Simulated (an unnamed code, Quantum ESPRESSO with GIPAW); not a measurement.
# How 17O shifts follow the surroundings

All values are calculated: GIPAW with PBEsol, plane-wave PAW files from pslibrary 1.0.0 recipes, without spin-orbit coupling and without the macroscopic shape term, which differs by a few ppm between crystals (Quantum ESPRESSO with GIPAW, a patched development version); field gradients by the unnamed code, PAW set soft_1.

Some cells are computed entries of the Materials Project and may be hypothetical forms.

One O site from each crystal (a cation's neighbours lie within 1.2 to 1.3 times its shortest bond, with room for larger anions, an anion's are the cations that count it, and covalent partners count by their radii):

```
crystal  space group                      surroundings  neighbours  mean bond (Å)  σ_iso (ppm)  span (ppm)  |C_Q| (MHz)
   SiO2       I4/mmm            bridging Si-O-Si, 180°           2          1.601        222.3       102.6         6.51
   SiO2        Im-3m            bridging Si-O-Si, 159°           2          1.608        217.8        93.8         6.24
   SiO2         Imma            bridging Si-O-Si, 150°           2          1.612        213.5        86.5         6.01
   SiO2         Pmma            bridging Si-O-Si, 151°           2          1.614        210.1        88.5         6.04
   SiO2       P3_221            bridging Si-O-Si, 142°           2          1.621        201.7        75.4         5.83
   SiO2           C2            bridging Si-O-Si, 142°           2          1.621        201.4        75.3         5.83
   SiO2         Pccn            bridging Si-O-Si, 134°           2          1.625        200.2        72.5         5.49
   SiO2         Ccce            bridging Si-O-Si, 128°           2          1.642        192.8        72.6         6.10
 HfSiO4     I4_1/amd  non-bridging on Si; 3 neighbours           3          1.997         77.9        85.1         3.02
   SnO2     P6_3/mmc                      bound to Sn3           3          2.114        -25.9        55.7         4.51
 SrHfO3         Pnma                   bound to Hf2Sr4           6          2.619        -86.4       249.1         0.54
 BaTiO3         Amm2                   bound to Ti2Ba4           6          2.561       -323.1       436.9         1.70
 BaTiO3          R3m                   bound to Ti2Ba4           6          2.557       -338.8       485.2         1.30
   TiO2       P3_121            bridging Ti-O-Ti, 137°           2          1.810       -394.7       690.4         0.89
```

Ranges by kind of site: bridging Si-O-Si: 192.8 to 222.3 ppm (8 sites); Ti2Ba4: -338.8 to -323.1 ppm (2 sites).

Within the 8 bridging Si-O-Si sites σ_iso falls with bond length, by about 7.8 ppm per 0.01 Å (|r| = 0.96).

Q: What do these two sites give?

```
crystal  space group            surroundings  neighbours  mean bond (Å)
   SiO2        I-43m  bridging Si-O-Si, 154°           2          1.618
   SiO2        I-4m2  bridging Si-O-Si, 131°           2          1.625
```

Calculated:

```
crystal  space group            surroundings  neighbours  mean bond (Å)  σ_iso (ppm)  span (ppm)  |C_Q| (MHz)
   SiO2        I-43m  bridging Si-O-Si, 154°           2          1.618        215.2        91.4         6.30
   SiO2        I-4m2  bridging Si-O-Si, 131°           2          1.625        209.3        48.5         5.43
```

SiO2 (I-43m) lies inside the range of the 8 listed sites of the same kind. SiO2 (I-4m2) lies inside the range of the 8 listed sites of the same kind.

Measured cost of this study's runs, whether or not they are used above (PBEsol), on shared hosts:

| program | run | formula | atoms | k-mesh | cutoff | hardware | runs | wall time |
| --- | --- | --- | --- | --- | --- | --- | --- | --- |
| unnamed code | SCF and fields at the nuclei | BaTiO3; SiO2 | 5 to 18 | 3×3×3 to 7×7×7 | 420 eV | 4 threads of Arm Neoverse V2 | 2 | 1.7 to 3.9 s each |
| unnamed code | SCF and fields at the nuclei | various | 5 to 24 | 4×2×2 to 12×12×4 | 420 eV | 4 threads of Arm Neoverse V1 | 14 | 2 to 9.6 s each |

Each time is that of one step. Some steps read the files of earlier runs, which need not all be listed here.

[Logs are printed without paths, hosts, clocks, repeated set-up lines and the standing remarks that a program may print on its own settings, such as how far it seeks lower states.]

[Hosts, paths, dates, database ids (printed as entryN), source tags and the programs' standing remarks are cut or masked in the printed files.]

[This study's Quantum ESPRESSO runs used a patched development version (8.0dev).]
